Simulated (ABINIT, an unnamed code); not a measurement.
# Excitons of NaMgF3 (Pm-3m): kernels and approximations, part 2 of 3

Wanted: excitons and ε₂ of NaMgF3 (Pm-3m), with cost.

ABINIT 10.8.3.22 (patched build) and the unnamed code; LDA and many-body steps on it, plane waves. Known limits of the many-body steps: not at the basis limit; coarse k mesh; bindings not settled in the k mesh.

So far. Step 4 (Self-energy, 2×2×2 mesh, 50 bands, screening to 98 eV): The gap on the mesh goes from 5.65 eV to 10.24 eV, a correction of +4.59 eV. Step 5 (Excitons): The lowest state lies at 8.177 eV, 2.515 eV under the direct gap.

**6. Triplet (no exchange term)**

Level of this step: Bethe-Salpeter equation on LDA with a scissors shift, plane waves, norm-conserving pseudopotentials (ABINIT).

Input file run.abi:

```
acell 3*1.0 Angstrom
rprim 
  3.950839000000 0.000000000000 0.000000000000
  0.000000000000 3.950839000000 0.000000000000
  0.000000000000 0.000000000000 3.950839000000
ntypat 3
znucl 11 12 9
natom 5
typat 1 2 3 3 3
xred 
  0.000000000000 0.000000000000 0.000000000000
  0.500000000000 0.500000000000 0.500000000000
  0.500000000000 0.500000000000 0.000000000000
  0.500000000000 0.000000000000 0.500000000000
  0.000000000000 0.500000000000 0.500000000000
pp_dirpath "pseudos"
pseudos "Na.upf, Mg.upf, F.upf"
ecut 38
ngkpt 2 2 2
nshiftk 1
shiftk 0 0 0
kptopt 1
chksymbreak 0
istwfk *1
occopt 1
irdwfk 1
optdriver 99
bs_calctype 1
mbpt_sciss 4.586 eV
bs_loband 12
nband 22
bs_exchange_term 0
bs_coulomb_term 11
bs_coupling 0
bs_algorithm 1
bs_freq_mesh 0 15 0.1 eV
zcut 0.15 eV
ecuteps 3.6
ecutwfn 19
inclvkb 2
irdscr 1
indata_prefix "in"
outdata_prefix "out"
tmpdata_prefix "tmp"
```

Command:

```
$ abinit run.abi > log
```

Numbers of over 12 decimals in the logs are rounded to 6 here.

Output:

```text
.Version 10.8.3.22 of ABINIT. v10.8.2 released Aug 2026.

 Symmetries : space group Pm -3 m (#221); Bravais cP (primitive cubic)
[... echo of the input left out ...]
== DATASET  1 ==================================================================
-   mpi_nproc: 1, omp_nthreads: -1 (-1 if OMP is not activated)

--- !DatasetInfo
iteration_state: {dtset: 1, }
dimensions: {natom: 5, nkpt: 4, mband: 22, nsppol: 1, nspinor: 1, nspden: 1, mpw: 1654, }
cutoff_energies: {ecut:  19.0, pawecutdg:  -1.0, }
electrons: {nelect:   4.00000000E+01, charge:   0.00000000E+00, occopt:   1.00000000E+00, tsmear:   1.00000000E-02, }

 Exciton: Calculation of dielectric properties by solving the Bethe-Salpeter equation
 in frequency domain and reciprocal space on a transitions basis set.
 Based on a program developed by L. Reining, V. Olevano, F. Sottile,
 S. Albrecht, and G. Onida. Incorporated in ABINIT by M. Giantomassi.

.Using double precision arithmetic ; gwpc =  8

[... cell and pseudopotentials left out ...]
--------------------------------------------------------------------------------

 ==== K-mesh for the wavefunctions ====
 Number of points in the irreducible wedge :     4
[... list of points left out ...]
 Together with 48 symmetry operations and time-reversal symmetry
 yields     8 points in the full Brillouin Zone.

 ==== Q-mesh for the screening function ====
 Number of points in the irreducible wedge :     4
[... list of points left out ...]
 Together with 48 symmetry operations and time-reversal symmetry
 yields     8 points in the full Brillouin Zone.

 vcoul_init : cutoff-mode = AUXILIARY_FUNCTION
 q-points for optical limit:   1
     1)      0.000010    0.000020    0.000030
 setmesh: FFT mesh size selected  =    24x   24x   24
[...]
average of density, n =  0.095845
 r_s =    1.3555
 omega_plasma =   29.8635 [eV]

. Writing resonant excitonic Hamiltonian on file out_BSR; file size=   0.00 [Gb].
 Direct diagonalization of the resonant excitonic Hamiltonian, Matrix size= 144
. Using LAPACK sequential version.
 Excitonic eigenvalues in eV up to n=   32
   8.13378   8.13444   8.13783   8.29375   8.29573   8.30312  10.25157  10.25795
  10.25957  11.17475  11.17663  11.17900  11.23321  11.23604  11.23871  11.34498
  11.35757  11.38526  11.40414  11.41689  11.42349  11.42548  11.42891  11.43745
  11.89449  11.89678  11.90096  11.92911  11.93211  11.93353  12.05288  12.05343

 First excitonic eigenvalue=    8.13 [eV]
 Last  excitonic eigenvalue=   18.74 [eV]

 GW  direct gap      10.69  0.00 [eV]
 EXC direct gap       8.13  0.00 [eV]
 EXC binding energy   2.56  0.00 [eV]

 Excitonic eigenvalues up to the GW energy gap [eV]
  1 (  8.13  0.00)
  2 (  8.13  0.00)
  3 (  8.14  0.00)
[...]
8 ( 10.26  0.00)
  9 ( 10.26  0.00)

 Macroscopic dielectric function:
 omega [eV] <KS_RPA_nlf>  <GW_RPA_nlf>  <BSE>
   0.0000   1.4291   0.0000   1.2797   0.0000   1.3750   0.0000
   0.1000   1.4291   0.0002   1.2797   0.0000   1.3750   0.0001
   0.2000   1.4293   0.0004   1.2797   0.0001   1.3752   0.0002
[...]
0.8000   1.4334   0.0017   1.2807   0.0004   1.3776   0.0010
   0.9000   1.4346   0.0019   1.2810   0.0004   1.3783   0.0011

 Writing KS-RPA macroscopic dielectric function without local fields to file: out_RPA_NLF_MDF
 Writing GW-RPA macroscopic dielectric function without local fields to file: out_GW_NLF_MDF
 Writing EXC Macroscopic dielectric function to file: out_EXC_MDF

== END DATASET(S) ==============================================================
================================================================================

 -outvars: echo values of variables after computation  --------
           etotal      0.0000000000E+00
            nband          22
             nkpt           4
          spgroup         221
 [... the other variables as echoed above ...]

 Calculation completed.
```

The lowest triplet lies at 8.134 eV; without spin-orbit coupling triplets are dark, so no spectrum is read.

**7. Beyond Tamm-Dancoff**

run.abi, as its differences from that of step 6:

```diff
@@ -31,5 +31,5 @@
 nband 22
-bs_exchange_term 0
+bs_exchange_term 1
 bs_coulomb_term 11
-bs_coupling 0
+bs_coupling 1
 bs_algorithm 1
```

Command:

```
$ abinit run.abi > log
```

Output:

```text
.Version 10.8.3.22 of ABINIT. v10.8.2 released Aug 2026.

 Symmetries : space group Pm -3 m (#221); Bravais cP (primitive cubic)
[... echo of the input left out ...]
== DATASET  1 ==================================================================
-   mpi_nproc: 1, omp_nthreads: -1 (-1 if OMP is not activated)

--- !DatasetInfo
iteration_state: {dtset: 1, }
dimensions: {natom: 5, nkpt: 4, mband: 22, nsppol: 1, nspinor: 1, nspden: 1, mpw: 1654, }
cutoff_energies: {ecut:  19.0, pawecutdg:  -1.0, }
electrons: {nelect:   4.00000000E+01, charge:   0.00000000E+00, occopt:   1.00000000E+00, tsmear:   1.00000000E-02, }

 Exciton: Calculation of dielectric properties by solving the Bethe-Salpeter equation
 in frequency domain and reciprocal space on a transitions basis set.
 Based on a program developed by L. Reining, V. Olevano, F. Sottile,
 S. Albrecht, and G. Onida. Incorporated in ABINIT by M. Giantomassi.

.Using double precision arithmetic ; gwpc =  8

[... cell and pseudopotentials left out ...]
--------------------------------------------------------------------------------

 ==== K-mesh for the wavefunctions ====
 Number of points in the irreducible wedge :     4
[... list of points left out ...]
 Together with 48 symmetry operations and time-reversal symmetry
 yields     8 points in the full Brillouin Zone.

 ==== Q-mesh for the screening function ====
 Number of points in the irreducible wedge :     4
[... list of points left out ...]
 Together with 48 symmetry operations and time-reversal symmetry
 yields     8 points in the full Brillouin Zone.

 vcoul_init : cutoff-mode = AUXILIARY_FUNCTION
 q-points for optical limit:   1
     1)      0.000010    0.000020    0.000030
 setmesh: FFT mesh size selected  =    24x   24x   24
[...]
q = (  0.000000  0.000000  1.188251) [r.l.u.]
 q = (  1.188251  0.000000  0.000000) [r.l.u.]
 q = (  0.000000  1.188251  0.000000) [r.l.u.]
 q = (  0.000000  0.000000  1.188251) [r.l.u.]
 Number of electrons calculated from density =   39.8874; Expected =   40.0000
 average of density, n =  0.095845
 r_s =    1.3555
 omega_plasma =   29.8635 [eV]

. Writing resonant excitonic Hamiltonian on file out_BSR; file size=   0.00 [Gb].
. Writing coupling excitonic Hamiltonian on file out_BSC; file size=   0.00 [Gb].
. Direct diagonalization of the full excitonic Hamiltonian, Matrix size= 288
. Using LAPACK sequential version to solve FHv = ev with H positive definite.
 First excitonic eigenvalue:    8.18 [eV].
 Last  excitonic eigenvalue:   18.82 [eV].

 GW  direct gap      10.69  0.00 [eV]
 EXC direct gap       8.18  0.00 [eV]
 EXC binding energy   2.52  0.00 [eV]

 Excitonic eigenvalues up to the GW energy gap [eV]
145 (  8.18  0.00)
146 (  8.18  0.00)
147 (  8.18  0.00)
[...]
152 ( 10.38  0.00)
153 ( 10.39  0.00)

 Macroscopic dielectric function:
 omega [eV] <KS_RPA_nlf>  <GW_RPA_nlf>  <BSE>
   0.0000   1.4291   0.0000   1.2797   0.0000   1.3680  -0.0000
   0.1000   1.4291   0.0002   1.2797   0.0000   1.3681   0.0001
   0.2000   1.4293   0.0004   1.2797   0.0001   1.3682   0.0002
[...]
0.8000   1.4334   0.0017   1.2807   0.0004   1.3706   0.0010
   0.9000   1.4346   0.0019   1.2810   0.0004   1.3712   0.0011

 Writing KS-RPA macroscopic dielectric function without local fields to file: out_RPA_NLF_MDF
 Writing GW-RPA macroscopic dielectric function without local fields to file: out_GW_NLF_MDF
 Writing EXC Macroscopic dielectric function to file: out_EXC_MDF

== END DATASET(S) ==============================================================
================================================================================

 -outvars: echo values of variables after computation  --------
           etotal      0.0000000000E+00
            nband          22
             nkpt           4
          spgroup         221
 [... the other variables as echoed above ...]

 Calculation completed.
```

Numbers from this step:

- direct gap of the transition levels: 10.69 eV
- transitions in the window: 144
- lowest state: 8.18 eV
- binding of the lowest state below the direct gap: 2.512 eV
- Coulomb term of one mesh cell: 2.682 eV

The binding is 0.94 times the screened Coulomb term of one mesh cell (2.68 eV), so it is not shown settled.

The lowest state lies at 8.180 eV, 2.512 eV under the direct gap.

The ε₂ has structure finer than the step of the table below, so its rows give means over 0.5 eV, whole bins alone (the curve runs from 0 to 15 eV). Peaks (eV: height): BSE 8.20: 4.90, 11.50: 3.66, 13.60: 1.28; no electron-hole interaction 10.70: 3.26, 14.10: 4.15; Kohn-Sham, no shift 6.10: 3.26, 9.50: 4.05, 12.20: 1.17.

Mean over the three Cartesian directions of q; broadening 0.15 eV; transition window only. Limits: finite bands, cutoff and mesh; coarse k mesh; exciton not shown settled in the k mesh. The ε₂ by photon energy; means over each step:

```
photon energy (eV)      BSE  no electron-hole interaction  Kohn-Sham, no shift
               0.5   6.0e-4                        2.2e-4              0.00101
               1.0  0.00121                        4.7e-4              0.00212
               1.5  0.00187                        7.4e-4              0.00334
               2.0  0.00261                       0.00102              0.00483
               2.5  0.00349                       0.00131              0.00674
               3.0  0.00452                       0.00164              0.00939
               3.5  0.00580                       0.00201               0.0134
               4.0  0.00751                       0.00241               0.0201
               4.5  0.00978                       0.00290               0.0335
               5.0   0.0131                       0.00350               0.0683
               5.5   0.0183                       0.00424                0.236
               6.0   0.0272                       0.00514                 1.84
               6.5   0.0447                       0.00633                0.626
               7.0   0.0892                       0.00796                0.118
               7.5    0.279                        0.0103               0.0699
               8.0     2.44                        0.0138               0.0830
               8.5     1.39                        0.0198                0.144
               9.0    0.198                        0.0314                0.446
               9.5   0.0967                        0.0600                 2.73
              10.0    0.110                         0.178                0.709
              10.5    0.210                          1.53                0.349
              11.0    0.523                         0.977                0.474
              11.5     2.33                         0.141                0.826
              12.0    0.402                        0.0734                 1.02
              12.5    0.145                        0.0763                0.719
              13.0    0.289                         0.133                0.197
              13.5    0.856                         0.326                0.342
              14.0    0.577                          2.47                0.154
              14.5    0.545                          1.07               0.0535
```

**8. RPA with local fields (no direct term)**

run.abi, as its differences from that of step 7:

```diff
@@ -32,6 +32,6 @@
 bs_exchange_term 1
-bs_coulomb_term 11
-bs_coupling 1
-bs_algorithm 1
-bs_freq_mesh 0 15 0.1 eV
+bs_coulomb_term 0
+bs_coupling 0
+bs_algorithm 2
+bs_freq_mesh 0 17 0.1 eV
 zcut 0.15 eV
@@ -41,2 +41,4 @@
 irdscr 1
+bs_haydock_niter 300
+bs_haydock_tol -0.02 0
 indata_prefix "in"
```

Command:

```
$ abinit run.abi > log
```

Output:

```text
.Version 10.8.3.22 of ABINIT. v10.8.2 released Aug 2026.

 Symmetries : space group Pm -3 m (#221); Bravais cP (primitive cubic)
[... echo of the input left out ...]
== DATASET  1 ==================================================================
-   mpi_nproc: 1, omp_nthreads: -1 (-1 if OMP is not activated)

--- !DatasetInfo
iteration_state: {dtset: 1, }
dimensions: {natom: 5, nkpt: 4, mband: 22, nsppol: 1, nspinor: 1, nspden: 1, mpw: 1654, }
cutoff_energies: {ecut:  19.0, pawecutdg:  -1.0, }
[...]
0.1000   1.4291   0.0002   1.2797   0.0000   1.2772   0.0000
   0.2000   1.4293   0.0004   1.2797   0.0001   1.2772   0.0001
[...]
0.8000   1.4334   0.0017   1.2807   0.0004   1.2782   0.0004
   0.9000   1.4346   0.0019   1.2810   0.0004   1.2785   0.0004

== END DATASET(S) ==============================================================
================================================================================

 -outvars: echo values of variables after computation  --------
           etotal      0.0000000000E+00
            nband          22
             nkpt           4
          spgroup         221
 [... the other variables as echoed above ...]

 Calculation completed.
```

Numbers from this step:

```yaml
direct_gap_of_the_transition_levels: 10.69 eV
transitions_in_the_window: 144
```

**9. Dielectric constant by perturbation theory**

This step: unnamed code; DFT, LDA, linear response to an electric field, plane waves, PAW.

ε∞ sets how strongly the crystal screens. Perturbation theory gives it with local fields and without a sum over empty bands.

Input file input.yaml:

```yaml
crystal:
  lattice:
    - [3.950839, 0.0, 0.0]
    - [0.0, 3.950839, 0.0]
    - [0.0, 0.0, 3.950839]
  atoms:
    - { symbol: Na, position: [0.0, 0.0, 0.0] }
    - { symbol: Mg, position: [0.5, 0.5, 0.5] }
    - { symbol: F, position: [0.5, 0.5, 0.0] }
    - { symbol: F, position: [0.5, 0.0, 0.5] }
    - { symbol: F, position: [0.0, 0.5, 0.5] }
kpoints:
  mp_grid: { grid: [6, 6, 6] }
hamiltonian:
  xc: lda
scf:
  occupations: { method: fixed }
dielectric: {}
```

Command:

```
$ dft run input.yaml --threads 1 --pin off --max-ram 1382MiB --backend cpu --events-out ev --progress --plain --runs-dir out
```

Output:

```text
Engine: dft, aarch64-unknown-linux-gnu
Pseudopotentials: kind: paw
Pseudopotential: Na, paw, valence charge 9, recommended cutoff 420 eV (normal), Na.paw
Pseudopotential: Mg, paw, valence charge 10, recommended cutoff 420 eV (normal), Mg.paw
Pseudopotential: F, paw, valence charge 7, recommended cutoff 420 eV (normal), F.paw
Functional definition: SPW92
  exchange = slater_x
  correlation = pw_c
[...]
1.93004    0.00000    0.00000
         0.00000    1.93004    0.00000
[...]
site 2:
[...]
site 3:
[...]
0.00000    0.00000   -0.88980
    site 4:
        -1.29767   -0.00000    0.00000
         0.00000   -0.88980    0.00000
         0.00000    0.00000   -0.88980
  Z* charge neutrality: 2.646e-5 e pre-enforcement
  k-mesh period / interband length: 23.7 Å / 0.92 Å = 25.83 at k = (0.0000, 0.0000, 0.0000), direct gap 6.085 eV — 14 or more, which is no proof of convergence
[key lines of the parts left out:]
SCF converged after 9 iterations
Free energy (F): -5757.178412 eV
Fermi energy:    1.111075 eV
```

It took 21 s on 1 thread; peak memory 0.43 GiB.

The field response gives a mean ε∞ of 1.97, which the model screening below takes as its input.

**10. Model screening**

This step: ABINIT 10.8.3.22 (patched build); Bethe-Salpeter equation on LDA with a scissors shift, plane waves, norm-conserving pseudopotentials.

run.abi, as its differences from that of step 8:

```diff
@@ -32,3 +32,3 @@
 bs_exchange_term 1
-bs_coulomb_term 0
+bs_coulomb_term 21
 bs_coupling 0
@@ -40,3 +40,4 @@
 inclvkb 2
-irdscr 1
+mdf_epsinf 1.97
+irdden 1
 bs_haydock_niter 300
```

Command:

```
$ abinit run.abi > log
```

Output:

```text
.Version 10.8.3.22 of ABINIT. v10.8.2 released Aug 2026.

 Symmetries : space group Pm -3 m (#221); Bravais cP (primitive cubic)
[... echo of the input left out ...]
== DATASET  1 ==================================================================
-   mpi_nproc: 1, omp_nthreads: -1 (-1 if OMP is not activated)

--- !DatasetInfo
iteration_state: {dtset: 1, }
dimensions: {natom: 5, nkpt: 4, mband: 22, nsppol: 1, nspinor: 1, nspden: 1, mpw: 1654, }
cutoff_energies: {ecut:  19.0, pawecutdg:  -1.0, }
[...]
0.1000   1.4291   0.0002   1.2797   0.0000   1.3663   0.0001
   0.2000   1.4293   0.0004   1.2797   0.0001   1.3664   0.0002
[...]
0.8000   1.4334   0.0017   1.2807   0.0004   1.3687   0.0009
   0.9000   1.4346   0.0019   1.2810   0.0004   1.3693   0.0010

== END DATASET(S) ==============================================================
================================================================================

 -outvars: echo values of variables after computation  --------
           etotal      0.0000000000E+00
            nband          22
             nkpt           4
          spgroup         221
 [... the other variables as echoed above ...]

 Calculation completed.
```

Numbers from this step:

* direct gap of the transition levels: 10.69 eV
* transitions in the window: 144
* Coulomb term of one mesh cell: 2.631 eV

**11. Empty states on the mesh, 4×4×4 mesh, 37 bands**

This step: DFT, LDA, plane waves, norm-conserving pseudopotentials.

run.abi, as its differences from that of step 10:

```diff
@@ -18,28 +18,15 @@
 ecut 38
-ngkpt 2 2 2
+ngkpt 4 4 4
 nshiftk 1
-shiftk 0 0 0
-kptopt 1
+shiftk 0.11 0.21 0.31
+kptopt 3
 chksymbreak 0
+iscf -2
+irdden 1
 istwfk *1
-occopt 1
-irdwfk 1
-optdriver 99
-bs_calctype 1
-mbpt_sciss 4.586 eV
-bs_loband 12
-nband 22
-bs_exchange_term 1
-bs_coulomb_term 21
-bs_coupling 0
-bs_algorithm 2
-bs_freq_mesh 0 17 0.1 eV
-zcut 0.15 eV
-ecuteps 3.6
-ecutwfn 19
-inclvkb 2
-mdf_epsinf 1.97
-irdden 1
-bs_haydock_niter 300
-bs_haydock_tol -0.02 0
+nband 37
+nbdbuf 4
+tolwfr 1e-09
+nstep 60
+prtvol 0
 indata_prefix "in"
```

Command:

```
$ abinit run.abi > log
```

Output:

```text
.Version 10.8.3.22 of ABINIT. v10.8.2 released Aug 2026.

 Symmetries : space group Pm -3 m (#221); Bravais cP (primitive cubic)
[... echo of the input left out ...]
== DATASET  1 ==================================================================
-   mpi_nproc: 1, omp_nthreads: -1 (-1 if OMP is not activated)

--- !DatasetInfo
iteration_state: {dtset: 1, }
dimensions: {natom: 5, nkpt: 64, mband: 37, nsppol: 1, nspinor: 1, nspden: 1, mpw: 4678, }
cutoff_energies: {ecut:  38.0, pawecutdg:  -1.0, }
[...]
-0.06439   -0.06189   -0.05845   -0.05830    0.17253    0.42942    0.43597    0.44244
   0.50820    0.51363    0.52292    0.54537    0.54551    0.54662    0.76002    0.76454
   0.76704    0.82342    0.85224    0.85441    0.89298
 prteigrs : prtvol=0 or 1, do not print more k-points.

== END DATASET(S) ==============================================================
================================================================================

 -outvars: echo values of variables after computation  --------
            nband          37
             nkpt          64
          spgroup         221
 [... the other variables as echoed above ...]

 Calculation completed.
```

Numbers from this step:

* gap: 5.830 eV
* k of the valence top: -0.4725, -0.4475, -0.4225
* k of the conduction bottom: 0.0275, 0.0525, 0.0775
* least direct gap: 6.281 eV
* k points computed: 64
* lowest point of the top converged band, above the valence top: 21.48 eV

On this mesh the gap is 5.830 eV.

[end of part 2 of 3]

[Paths, hosts, dates, memory and timing lines, banners, echoed tables and standing remarks are left out of the program output.]

[Logs are printed without paths, hosts, clocks, repeated set-up lines and the standing remarks that a program may print on its own settings, such as how far it seeks lower states.]

[Runs of the session that timed out or met a known fault of the program may be left out.]

[Hosts, paths, dates, database ids (printed as entryN), source tags and the programs' standing remarks are cut or masked in the printed files.]

[G0W0 gaps are taken among the corrected bands and points alone; a level outside them can change the order at an edge.]

[Where the unnamed code stands beside ABINIT at settings called matched, ABINIT's density can come from a denser mesh and the files from another edition; pairs whose starting gaps differed by over 0.03 eV were left out, so agreement reads better than it is.]
